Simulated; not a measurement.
Records of electronic-structure calculations.

```
From HSE06 to G0W0: Cs2SnI6 (Fm-3m)
1.0
     0.00000    5.81380    5.81380
     5.81380    0.00000    5.81380
     5.81380    5.81380    0.00000
Cs Sn I
2 1 6
Direct
  0.25000 0.25000 0.25000
  0.75000 0.75000 0.75000
  0.00000 0.00000 0.00000
  0.75464 0.24536 0.24536
  0.24536 0.75464 0.24536
  0.24536 0.75464 0.75464
  0.75464 0.24536 0.75464
  0.24536 0.24536 0.75464
  0.75464 0.75464 0.24536
# method: G0W0 on HSE06, plane waves, PAW (and 1 further level or step)
# program: unnamed code
# settings of one run: cutoff 420 eV, 2×2×2 k-mesh, default PAW, empty bands 1029, screening cutoff 110 eV, screening contour deformation, QP bands (v3, c3)
# cost: 2 runs, 1.8 min in all on 1 × NVIDIA H100 80GB HBM3 (shared by 3 runs) with 3 threads of AMD EPYC 7R13 (Zen 3), shared host (the runs of this entry)
# notes: In doubt: masses and optical values from hybrid runs of this build are listed as unsure (in some of the runs), which bears on the screening that GW takes from such a start. The cell and positions come from the Crystallography Open Database and are kept as given unless a step says otherwise. Limits: no spin-orbit coupling. No second run with other bands and screening cutoff is shown, so the distance to the basis limit is not known. On another start, G0W0@PBE runs of this series (2×2×2 mesh, soft_2 PAW; not shown as steps) give 0.950 eV with 236 bands and 33 eV, 0.992 eV with 545 bands and 66 eV and 0.955 eV with 1096 bands and 110 eV. [rest of the remark cut]
# HSE06 gap over mesh and listed points: 0.923 eV, direct, at k = Γ
# G0W0@HSE06 gap over all 3 irreducible mesh points: 1.780 eV, direct, at k = Γ
# GW settings: 2×2×2 mesh, 1029 empty bands, screening to 110 eV
# known limits: finite bands, screening cutoff and k mesh; no spin-orbit coupling in G0W0
```

[Paths, hosts, dates, memory and timing lines, banners, echoed tables and standing remarks are left out of the program output.]

[Logs are printed without paths, hosts, clocks, repeated set-up lines and the standing remarks that a program may print on its own settings, such as how far it seeks lower states.]

[Runs of the session that timed out or met a known fault of the program may be left out.]

[Cells called generated may have been cut or substituted from an entry of the Crystallography Open Database or the Materials Project.]

[Hosts, paths, dates, database ids (printed as entryN), source tags and the programs' standing remarks are cut or masked in the printed files.]
